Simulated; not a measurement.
# MoSe2/WSe2: short-period superlattices, part 5 of 5

How do the layer thicknesses change the gap of MoSe2/WSe2? The crystals are MoSe2 2H layers and WSe2 2H layers, on a common net of side 3.3 Å (+0.0 % and +0.0 % against typed lattice constants near PBE's). Layer spacings come from each crystal relaxed along the normal on that net, and the joins take the mean spacing. The stacks are then relaxed. The first steps treat the bulk crystals alone.

PBE+D3(BJ) DFT, plane waves, PAW files (the session's first sound run).

So far, gap on path (eV): step 3 (band edges, crystal MoSe2 2H layers) 0.722; step 5 (band edges, crystal WSe2 2H layers) 0.864; step 7 (band edges of the superlattice, atomic layers of each crystal 6×6) 0.753; step 10 (band edges of the superlattice, atomic layers of each crystal 12×12) 0.704; step 13 (band edges of the superlattice, atomic layers of each crystal 18×18) 0.676.

## Step 15: Relaxing the interfaces, stack MoSe2 24 / WSe2 24, atomic layers of each crystal 24×24

This step: PBE+D3(BJ) DFT, plane waves, PAW files.

System of this step: MoSe2 (24) / WSe2 (24). The cell holds 48 atoms: 32 Se, 8 Mo and 8 W. Cell: a = 3.300 Å, b = 3.300 Å, c = 101.842 Å, α = 90.0°, β = 90.0°, γ = 120.0°. Regions: 0: MoSe2, 24 atoms (16 Se and 8 Mo); 1: WSe2, 24 atoms (16 Se and 8 W). The structure's axis is c.

The stack is relaxed at a fixed cell, since the spacings at the joins were only estimated. The total length stays as laid.

Contents of input.yaml:

```yaml
crystal:
  lattice:
    - [3.3, 0.0, 0.0]
    - [-1.65, 2.8578838325, 0.0]
    - [0.0, 0.0, 101.8416297184]
  atoms:
    - { symbol: Se, position: [0.3333333333, 0.6666666667, 0.0] }
    - { symbol: Mo, position: [0.0, 0.0, 0.0163598578] }
    - { symbol: Se, position: [0.3333333333, 0.6666666667, 0.0327197156] }
    - { symbol: Se, position: [0.0, 0.0, 0.0623490822] }
    - { symbol: Mo, position: [0.3333333333, 0.6666666667, 0.07870894] }
    - { symbol: Se, position: [0.0, 0.0, 0.0950687978] }
    - { symbol: Se, position: [0.3333333333, 0.6666666667, 0.1246981644] }
    - { symbol: Mo, position: [0.0, 0.0, 0.1410580222] }
    - { symbol: Se, position: [0.3333333333, 0.6666666667, 0.1574178801] }
    - { symbol: Se, position: [0.0, 0.0, 0.1870472466] }
    - { symbol: Mo, position: [0.3333333333, 0.6666666667, 0.2034071044] }
    - { symbol: Se, position: [0.0, 0.0, 0.2197669623] }
    - { symbol: Se, position: [0.3333333333, 0.6666666667, 0.2493963288] }
    - { symbol: Mo, position: [0.0, 0.0, 0.2657561867] }
    - { symbol: Se, position: [0.3333333333, 0.6666666667, 0.2821160445] }
    - { symbol: Se, position: [0.0, 0.0, 0.311745411] }
    - { symbol: Mo, position: [0.3333333333, 0.6666666667, 0.3281052689] }
    - { symbol: Se, position: [0.0, 0.0, 0.3444651267] }
    - { symbol: Se, position: [0.3333333333, 0.6666666667, 0.3740944933] }
    - { symbol: Mo, position: [0.0, 0.0, 0.3904543511] }
    - { symbol: Se, position: [0.3333333333, 0.6666666667, 0.4068142089] }
    - { symbol: Se, position: [0.0, 0.0, 0.4364435755] }
    - { symbol: Mo, position: [0.3333333333, 0.6666666667, 0.4528034333] }
    - { symbol: Se, position: [0.0, 0.0, 0.4691632911] }
    - { symbol: Se, position: [0.3333333333, 0.6666666667, 0.4988401605] }
    - { symbol: W, position: [0.0, 0.0, 0.5153034333] }
    - { symbol: Se, position: [0.3333333333, 0.6666666667, 0.531766706] }
    - { symbol: Se, position: [0.0, 0.0, 0.5614910783] }
    - { symbol: W, position: [0.3333333333, 0.6666666667, 0.5779543511] }
    - { symbol: Se, position: [0.0, 0.0, 0.5944176238] }
    - { symbol: Se, position: [0.3333333333, 0.6666666667, 0.6241419961] }
    - { symbol: W, position: [0.0, 0.0, 0.6406052689] }
    - { symbol: Se, position: [0.3333333333, 0.6666666667, 0.6570685416] }
    - { symbol: Se, position: [0.0, 0.0, 0.6867929139] }
    - { symbol: W, position: [0.3333333333, 0.6666666667, 0.7032561867] }
    - { symbol: Se, position: [0.0, 0.0, 0.7197194594] }
    - { symbol: Se, position: [0.3333333333, 0.6666666667, 0.7494438317] }
    - { symbol: W, position: [0.0, 0.0, 0.7659071044] }
    - { symbol: Se, position: [0.3333333333, 0.6666666667, 0.7823703772] }
    - { symbol: Se, position: [0.0, 0.0, 0.8120947495] }
    - { symbol: W, position: [0.3333333333, 0.6666666667, 0.8285580222] }
    - { symbol: Se, position: [0.0, 0.0, 0.845021295] }
    - { symbol: Se, position: [0.3333333333, 0.6666666667, 0.8747456673] }
    - { symbol: W, position: [0.0, 0.0, 0.89120894] }
    - { symbol: Se, position: [0.3333333333, 0.6666666667, 0.9076722128] }
    - { symbol: Se, position: [0.0, 0.0, 0.9373965851] }
    - { symbol: W, position: [0.3333333333, 0.6666666667, 0.9538598578] }
    - { symbol: Se, position: [0.0, 0.0, 0.9703231306] }
kpoints:
  mp_grid: { grid: [8, 8, 2] }
scf:
  occupations: { method: fixed }
  max_iter: 120
hamiltonian:
  xc: pbe
  dispersion: d3bj
output:
  eigenvalues: false
  forces: true
relax:
  f_tol: 0.02
  max_steps: 40
```

The run is started by

```sh
$ dft run input.yaml --threads 8 --pin off --max-ram 20480MiB --backend cpu --events-out ev --progress --plain --runs-dir out
```

Numbers of over 12 decimals in the logs are rounded to 6 here.

Output:

```text
[...]
Crystal: 48 atoms, lattice volume = 960.470 Å³
Basis set: ecut = 420 eV, 19085 PW (Γ), exchange–correlation on 48×48×1440 points (8 copies of the dense FFT grid, shifted against one another)
Bands: 442, of which v1, the nominal top of the filled ones, is band 368 counted from 1 (367 counted from 0)
Symmetry: 12 space group operations
[...]
k-points: 20 of 128
[...]
- { symbol: Se, position: [9.251858539620026e-18, -5.0885221963063406e-17, 0.845021] }
    - { symbol: Se, position: [0.333333, 0.666667, 0.8747456673] }
    - { symbol: W, position: [9.251858539620026e-18, -5.0885221963063406e-17, 0.891209] }
    - { symbol: Se, position: [0.333333, 0.666667, 0.9076722128] }
[...]
- { symbol: W, position: [0.333333, 0.666667, 0.9538598578] }
    - { symbol: Se, position: [9.251858539620026e-18, -5.0885221963063406e-17, 0.970323] }
[...]
[key lines of the parts left out:]
SCF converged after 4 iterations
Free energy (F): -297788.680400 eV
Fermi energy:    12.987981 eV
```

The job ended after 5.4 min (8 threads of Arm Neoverse N1, shared host; peak memory 15 GiB; 43 min of CPU time).

Hardly anything moved in the relaxation; the energy changed by under 0.2 meV an atom.

The largest force component on a free atom ends at 0.0077 eV/Å.

## Step 16: Band edges of the superlattice, atomic layers of each crystal 24×24

This step: PBE DFT, plane waves, PAW files.

Another period, with its own band edges.

input.yaml, as its differences from that of step 15:

```diff
@@ -56,2 +56,3 @@
   mp_grid: { grid: [8, 8, 2] }
+  band_path: { path: [VBM, CBM], npoints: 24 }
 scf:
@@ -61,8 +62,6 @@
   xc: pbe
-  dispersion: d3bj
 output:
-  eigenvalues: false
-  forces: true
-relax:
-  f_tol: 0.02
-  max_steps: 40
+  eigenvalues: true
+  write_potential: true
+  write_density: true
+  volumetric_format: npy
```

Output:

```text
Engine: dft, aarch64-unknown-linux-gnu
Pseudopotentials: kind: paw
Pseudopotential: Se, paw, valence charge 16, recommended cutoff 420 eV (normal), Se.paw
Pseudopotential: Mo, paw, valence charge 14, recommended cutoff 420 eV (normal), Mo.paw
Pseudopotential: W, paw, valence charge 14, recommended cutoff 420 eV (normal), W.paw
Functional definition: PBE
  parameter kappa = 0.804
  parameter beta = 0.066725
  exchange = pbe_x(kappa = kappa, mu = beta*pi^2/3)
  correlation = pbe_c(beta = beta)
Crystal: 48 atoms, lattice volume = 960.470 Å³
Basis set: ecut = 420 eV, 19085 PW (Γ)
Bands: 442, of which v1, the nominal top of the filled ones, is band 368 counted from 1 (367 counted from 0)
Symmetry: 12 space group operations
Space group: P-3m1 (ITA 164), of the structure as read, at distance tolerance 9.9e-5 Å
k-points: 20 of 128
Non-local potential: Se, projectors of the file, l = 0: 2, l = 1: 2, l = 2: 3, l = 3: 1
Non-local potential: Mo, projectors of the file, l = 0: 3, l = 1: 2, l = 2: 2, l = 3: 1
Non-local potential: W, projectors of the file, l = 0: 3, l = 1: 2, l = 2: 2, l = 3: 1
PAW form: soft (Blöchl's): semilocal exchange-correlation on the pseudo side does not see the compensation charge
PAW one-centre angular grid: Se, 590 points (default); XC on 64 Gauss nodes
PAW one-centre angular grid: Mo, 590 points (default); XC on 64 Gauss nodes
PAW one-centre angular grid: W, 590 points (default); XC on 64 Gauss nodes
Initial density: superposition of atomic densities (neutral atoms: chi_scale 0, normalization atom), corrected by the library's trained network
Initial wavefunctions: pseudopotential atomic-orbital guess
Functional: x = pbe(κ = 0.804, μ = 0.219515), c = pbe(β = 0.066725)
SCF iter   1: F=—  HF=-297765.925923 eV  |F-HF|=—  |Δ(HF+E_count)|=         —  Δρ=4.71e-3  dr2=1.29e-1  ethr=1.77e-3  ⟨swp⟩=4.8  Hψ=27497  notcnv=0  defer=1283
preconditioner: auto → Resta (q_TF=auto, 2.610 Å⁻¹)  ε∞=6.7  [insulator: Δε(μ)=0.821 eV  Ē_g=8.507 eV  n_scr=354 (ndim 8)  ℏωp=20.3 eV  f_vac=0.035  ε∞_Penn≈6.7]
SCF iter   2: F=—  HF=-297765.987583 eV  |F-HF|=—  |Δ(HF+E_count)|=   6.17e-2  Δρ=2.73e-3  dr2=2.63e-2  ethr=1.75e-5  ⟨swp⟩=2.0  Hψ=12811  notcnv=0  defer=1394
SCF iter   3: F=—  HF=-297766.010561 eV  |F-HF|=—  |Δ(HF+E_count)|=   2.30e-2  Δρ=1.37e-3  dr2=9.99e-3  ethr=3.58e-6  ⟨swp⟩=2.0  Hψ=10067  notcnv=0  defer=1440
SCF iter   4: F=—  HF=-297766.018270 eV  |F-HF|=—  |Δ(HF+E_count)|=   7.71e-3  Δρ=1.45e-4  dr2=5.86e-4  ethr=1.36e-6  ⟨swp⟩=2.2  Hψ=12085  notcnv=0  defer=1438
SCF iter   5: F=—  HF=-297766.018232 eV  |F-HF|=—  |Δ(HF+E_count)|=   3.79e-5  Δρ=7.79e-5  dr2=1.04e-4  ethr=7.97e-8  ⟨swp⟩=2.0  Hψ=14562  notcnv=0  defer=1333
SCF iter   6: F=—  HF=-297766.018254 eV  |F-HF|=—  |Δ(HF+E_count)|=   2.22e-5  Δρ=3.13e-5  dr2=2.36e-5  ethr=1.42e-8  ⟨swp⟩=2.0  Hψ=14675  notcnv=0  defer=1289
SCF iter   7: F=—  HF=-297766.017923 eV  |F-HF|=—  |Δ(HF+E_count)|=   3.31e-4  Δρ=1.31e-5  dr2=3.26e-6  ethr=3.20e-9  ⟨swp⟩=2.0  Hψ=15565  notcnv=0  defer=1290
SCF iter   8: F=—  HF=-297766.017924 eV  |F-HF|=—  |Δ(HF+E_count)|=   7.71e-7  Δρ=7.49e-6  dr2=1.30e-6  ethr=4.43e-10  ⟨swp⟩=2.0  Hψ=10994  notcnv=0  defer=1290
SCF iter   9: F=-297766.017924 eV  HF=-297766.017924 eV  |F-HF|=6.15e-8  |Δ(HF+E_count)|=   1.62e-8  Δρ=2.60e-6  dr2=6.84e-8  ethr=1.36e-11  ⟨swp⟩=8.3  Hψ=40043  notcnv=0
SCF 1 converged in 9 iterations: F = -297766.017924 eV  dr2 = 6.84e-8
[...]
NSCF: frozen V_eff on 34 k-points
NSCF: frozen V_eff on 34 k-points
[...]
```

It took 40 min on 8 threads; peak memory 17 GiB.

The run was cut off at the time limit after its SCF cycle had converged; no result of it is taken.

## Step 17: Relaxing the interfaces, stack MoSe2 30 / WSe2 30, atomic layers of each crystal 30×30

This step: PBE+D3(BJ) DFT, plane waves, PAW files.

System of this step: MoSe2 (30) / WSe2 (30). The cell holds 60 atoms: 40 Se, 10 Mo and 10 W. Cell: a = 3.300 Å, b = 3.300 Å, c = 127.302 Å, α = 90.0°, β = 90.0°, γ = 120.0°. Regions: 0: MoSe2, 30 atoms (20 Se and 10 Mo); 1: WSe2, 30 atoms (20 Se and 10 W). The structure's axis is c.

The stack is relaxed at a fixed cell, since the spacings at the joins were only estimated. The total length stays as laid.

Contents of input.yaml:

```yaml
crystal:
  lattice:
    - [3.3, 0.0, 0.0]
    - [-1.65, 2.8578838325, 0.0]
    - [0.0, 0.0, 127.302037148]
  atoms:
    - { symbol: Se, position: [0.3333333333, 0.6666666667, 0.0] }
    - { symbol: Mo, position: [0.0, 0.0, 0.0130878863] }
    - { symbol: Se, position: [0.3333333333, 0.6666666667, 0.0261757725] }
    - { symbol: Se, position: [0.0, 0.0, 0.0498792658] }
    - { symbol: Mo, position: [0.3333333333, 0.6666666667, 0.062967152] }
    - { symbol: Se, position: [0.0, 0.0, 0.0760550383] }
    - { symbol: Se, position: [0.3333333333, 0.6666666667, 0.0997585315] }
    - { symbol: Mo, position: [0.0, 0.0, 0.1128464178] }
    - { symbol: Se, position: [0.3333333333, 0.6666666667, 0.125934304] }
    - { symbol: Se, position: [0.0, 0.0, 0.1496377973] }
    - { symbol: Mo, position: [0.3333333333, 0.6666666667, 0.1627256836] }
    - { symbol: Se, position: [0.0, 0.0, 0.1758135698] }
    - { symbol: Se, position: [0.3333333333, 0.6666666667, 0.1995170631] }
    - { symbol: Mo, position: [0.0, 0.0, 0.2126049493] }
    - { symbol: Se, position: [0.3333333333, 0.6666666667, 0.2256928356] }
    - { symbol: Se, position: [0.0, 0.0, 0.2493963288] }
    - { symbol: Mo, position: [0.3333333333, 0.6666666667, 0.2624842151] }
    - { symbol: Se, position: [0.0, 0.0, 0.2755721013] }
    - { symbol: Se, position: [0.3333333333, 0.6666666667, 0.2992755946] }
    - { symbol: Mo, position: [0.0, 0.0, 0.3123634809] }
    - { symbol: Se, position: [0.3333333333, 0.6666666667, 0.3254513671] }
    - { symbol: Se, position: [0.0, 0.0, 0.3491548604] }
    - { symbol: Mo, position: [0.3333333333, 0.6666666667, 0.3622427466] }
    - { symbol: Se, position: [0.0, 0.0, 0.3753306329] }
    - { symbol: Se, position: [0.3333333333, 0.6666666667, 0.3990341261] }
    - { symbol: Mo, position: [0.0, 0.0, 0.4121220124] }
    - { symbol: Se, position: [0.3333333333, 0.6666666667, 0.4252098987] }
    - { symbol: Se, position: [0.0, 0.0, 0.4489133919] }
    - { symbol: Mo, position: [0.3333333333, 0.6666666667, 0.4620012782] }
    - { symbol: Se, position: [0.0, 0.0, 0.4750891644] }
    - { symbol: Se, position: [0.3333333333, 0.6666666667, 0.49883066] }
    - { symbol: W, position: [0.0, 0.0, 0.5120012782] }
    - { symbol: Se, position: [0.3333333333, 0.6666666667, 0.5251718964] }
    - { symbol: Se, position: [0.0, 0.0, 0.5489513942] }
    - { symbol: W, position: [0.3333333333, 0.6666666667, 0.5621220124] }
    - { symbol: Se, position: [0.0, 0.0, 0.5752926306] }
    - { symbol: Se, position: [0.3333333333, 0.6666666667, 0.5990721284] }
    - { symbol: W, position: [0.0, 0.0, 0.6122427466] }
    - { symbol: Se, position: [0.3333333333, 0.6666666667, 0.6254133648] }
    - { symbol: Se, position: [0.0, 0.0, 0.6491928627] }
    - { symbol: W, position: [0.3333333333, 0.6666666667, 0.6623634809] }
    - { symbol: Se, position: [0.0, 0.0, 0.6755340991] }
    - { symbol: Se, position: [0.3333333333, 0.6666666667, 0.6993135969] }
    - { symbol: W, position: [0.0, 0.0, 0.7124842151] }
    - { symbol: Se, position: [0.3333333333, 0.6666666667, 0.7256548333] }
    - { symbol: Se, position: [0.0, 0.0, 0.7494343311] }
    - { symbol: W, position: [0.3333333333, 0.6666666667, 0.7626049493] }
    - { symbol: Se, position: [0.0, 0.0, 0.7757755675] }
    - { symbol: Se, position: [0.3333333333, 0.6666666667, 0.7995550654] }
    - { symbol: W, position: [0.0, 0.0, 0.8127256836] }
    - { symbol: Se, position: [0.3333333333, 0.6666666667, 0.8258963018] }
    - { symbol: Se, position: [0.0, 0.0, 0.8496757996] }
    - { symbol: W, position: [0.3333333333, 0.6666666667, 0.8628464178] }
    - { symbol: Se, position: [0.0, 0.0, 0.876017036] }
    - { symbol: Se, position: [0.3333333333, 0.6666666667, 0.8997965338] }
    - { symbol: W, position: [0.0, 0.0, 0.912967152] }
    - { symbol: Se, position: [0.3333333333, 0.6666666667, 0.9261377702] }
    - { symbol: Se, position: [0.0, 0.0, 0.9499172681] }
    - { symbol: W, position: [0.3333333333, 0.6666666667, 0.9630878863] }
    - { symbol: Se, position: [0.0, 0.0, 0.9762585045] }
kpoints:
  mp_grid: { grid: [8, 8, 2] }
scf:
  occupations: { method: fixed }
  max_iter: 120
hamiltonian:
  xc: pbe
  dispersion: d3bj
output:
  eigenvalues: false
  forces: true
relax:
  f_tol: 0.02
  max_steps: 40
```

Output:

```text
[...]
Crystal: 60 atoms, lattice volume = 1200.588 Å³
Basis set: ecut = 420 eV, 23885 PW (Γ), exchange–correlation on 48×48×1728 points (8 copies of the dense FFT grid, shifted against one another)
Bands: 552, of which v1, the nominal top of the filled ones, is band 460 counted from 1 (459 counted from 0)
Symmetry: 12 space group operations
[...]
k-points: 20 of 128
[...]
- { symbol: W, position: [0.333333, 0.666667, 0.862846] }
    - { symbol: Se, position: [9.251858539620026e-18, -5.0885221963063406e-17, 0.876017] }
    - { symbol: Se, position: [0.333333, 0.666667, 0.899796533815] }
    - { symbol: W, position: [9.251858539620026e-18, -5.0885221963063406e-17, 0.912967] }
    - { symbol: Se, position: [0.333333, 0.666667, 0.926137770215] }
[...]
- { symbol: W, position: [0.333333, 0.666667, 0.963088] }
[...]
[key lines of the parts left out:]
SCF converged after 4 iterations
Free energy (F): -372235.850617 eV
Fermi energy:    12.989933 eV
```

Elapsed: 11 min, on 8 threads; peak memory 15 GiB.

The largest force component on a free atom ends at 0.0077 eV/Å.

## Step 18: Band edges of the superlattice, atomic layers of each crystal 30×30

This step: PBE DFT, plane waves, PAW files.

Another period, with its own band edges.

input.yaml, as its differences from that of step 17:

```diff
@@ -68,2 +68,3 @@
   mp_grid: { grid: [8, 8, 2] }
+  band_path: { path: [VBM, CBM], npoints: 24 }
 scf:
@@ -73,8 +74,6 @@
   xc: pbe
-  dispersion: d3bj
 output:
-  eigenvalues: false
-  forces: true
-relax:
-  f_tol: 0.02
-  max_steps: 40
+  eigenvalues: true
+  write_potential: true
+  write_density: true
+  volumetric_format: npy
```

Output:

```text
Engine: dft, aarch64-unknown-linux-gnu
Pseudopotentials: kind: paw
Pseudopotential: Se, paw, valence charge 16, recommended cutoff 420 eV (normal), Se.paw
Pseudopotential: Mo, paw, valence charge 14, recommended cutoff 420 eV (normal), Mo.paw
Pseudopotential: W, paw, valence charge 14, recommended cutoff 420 eV (normal), W.paw
Functional definition: PBE
  parameter kappa = 0.804
  parameter beta = 0.066725
  exchange = pbe_x(kappa = kappa, mu = beta*pi^2/3)
  correlation = pbe_c(beta = beta)
Crystal: 60 atoms, lattice volume = 1200.588 Å³
Basis set: ecut = 420 eV, 23885 PW (Γ)
Bands: 552, of which v1, the nominal top of the filled ones, is band 460 counted from 1 (459 counted from 0)
Symmetry: 12 space group operations
Space group: P-3m1 (ITA 164), of the structure as read, at distance tolerance 1.1e-4 Å
k-points: 20 of 128
Non-local potential: Se, projectors of the file, l = 0: 2, l = 1: 2, l = 2: 3, l = 3: 1
Non-local potential: Mo, projectors of the file, l = 0: 3, l = 1: 2, l = 2: 2, l = 3: 1
Non-local potential: W, projectors of the file, l = 0: 3, l = 1: 2, l = 2: 2, l = 3: 1
PAW form: soft (Blöchl's): semilocal exchange-correlation on the pseudo side does not see the compensation charge
PAW one-centre angular grid: Se, 590 points (default); XC on 64 Gauss nodes
PAW one-centre angular grid: Mo, 590 points (default); XC on 64 Gauss nodes
PAW one-centre angular grid: W, 590 points (default); XC on 64 Gauss nodes
Initial density: superposition of atomic densities (neutral atoms: chi_scale 0, normalization atom), corrected by the library's trained network
Initial wavefunctions: pseudopotential atomic-orbital guess
Functional: x = pbe(κ = 0.804, μ = 0.219515), c = pbe(β = 0.066725)
SCF iter   1: F=—  HF=-372207.406001 eV  |F-HF|=—  |Δ(HF+E_count)|=         —  Δρ=4.71e-3  dr2=1.53e-1  ethr=1.77e-3  ⟨swp⟩=4.8  Hψ=34311  notcnv=0  defer=1598
preconditioner: auto → Resta (q_TF=auto, 2.610 Å⁻¹)  ε∞=6.7  [insulator: Δε(μ)=0.817 eV  Ē_g=8.489 eV  n_scr=446 (ndim 8)  ℏωp=20.3 eV  f_vac=0.034  ε∞_Penn≈6.7]
SCF iter   2: F=—  HF=-372207.483656 eV  |F-HF|=—  |Δ(HF+E_count)|=   7.77e-2  Δρ=2.73e-3  dr2=3.17e-2  ethr=1.66e-5  ⟨swp⟩=2.0  Hψ=16091  notcnv=0  defer=1667
SCF iter   3: F=—  HF=-372207.512675 eV  |F-HF|=—  |Δ(HF+E_count)|=   2.90e-2  Δρ=1.36e-3  dr2=1.18e-2  ethr=3.45e-6  ⟨swp⟩=2.0  Hψ=12592  notcnv=0  defer=1796
SCF iter   4: F=—  HF=-372207.522385 eV  |F-HF|=—  |Δ(HF+E_count)|=   9.71e-3  Δρ=1.40e-4  dr2=6.54e-4  ethr=1.28e-6  ⟨swp⟩=2.0  Hψ=15143  notcnv=0  defer=1800
SCF iter   5: F=—  HF=-372207.522365 eV  |F-HF|=—  |Δ(HF+E_count)|=   2.07e-5  Δρ=7.36e-5  dr2=1.12e-4  ethr=7.11e-8  ⟨swp⟩=2.0  Hψ=18207  notcnv=0  defer=1640
SCF iter   6: F=—  HF=-372207.522381 eV  |F-HF|=—  |Δ(HF+E_count)|=   1.60e-5  Δρ=2.91e-5  dr2=2.49e-5  ethr=1.21e-8  ⟨swp⟩=2.0  Hψ=18351  notcnv=0  defer=1582
SCF iter   7: F=—  HF=-372207.522374 eV  |F-HF|=—  |Δ(HF+E_count)|=   6.78e-6  Δρ=1.23e-5  dr2=3.77e-6  ethr=2.71e-9  ⟨swp⟩=2.0  Hψ=19530  notcnv=0  defer=1604
SCF iter   8: F=—  HF=-372207.522375 eV  |F-HF|=—  |Δ(HF+E_count)|=   7.81e-7  Δρ=7.08e-6  dr2=1.44e-6  ethr=4.10e-10  ⟨swp⟩=2.0  Hψ=13749  notcnv=0  defer=1606
SCF iter   9: F=-372207.522375 eV  HF=-372207.522375 eV  |F-HF|=7.00e-8  |Δ(HF+E_count)|=   1.97e-8  Δρ=2.49e-6  dr2=7.89e-8  ethr=1.09e-11  ⟨swp⟩=8.5  Hψ=50369  notcnv=0
SCF 1 converged in 9 iterations: F = -372207.522375 eV  dr2 = 7.89e-8
[...]
NSCF: frozen V_eff on 34 k-points
NSCF: frozen V_eff on 34 k-points
[...]
```

Wall time 47 min (8 threads); peak memory 17 GiB.

The run was cut off at the time limit after its SCF cycle had converged; no result of it is taken.

## Step 19: Summary of results

```json
{"gap, 6+6 layers": "0.753 eV", "gap, 12+12 layers": "0.704 eV", "gap, 18+18 layers": "0.676 eV", "least decay at +0.45 eV, listed points, 6+6 layers": "0.177 Å⁻¹"}
```

In words: The gap is smallest for 18+18 layers and largest for 6+6, a spread of 0.078 eV (0.676 to 0.753 eV). Both layers differ between these two. A semilocal functional narrows gaps.

Calculation against experiment:

| quantity | measured | PBE |
| --- | --- | --- |
| band gap (least gap) (eV) | 1.16 | 0.72 (-0.44 eV) |

Measured values from arxiv:2208.02505 (2022).

How well it matches: The band gap is off by -0.44 eV: a clear miss. Local and semilocal functionals usually give gaps below the measured ones. An optical gap can lie under the band gap by the exciton's binding. Zero-point and thermal motion shift the measured gap.

[Logs are printed without paths, hosts, clocks, repeated set-up lines and the standing remarks that a program may print on its own settings, such as how far it seeks lower states.]

[Hosts, paths, dates, database ids (printed as entryN), source tags and the programs' standing remarks are cut or masked in the printed files.]
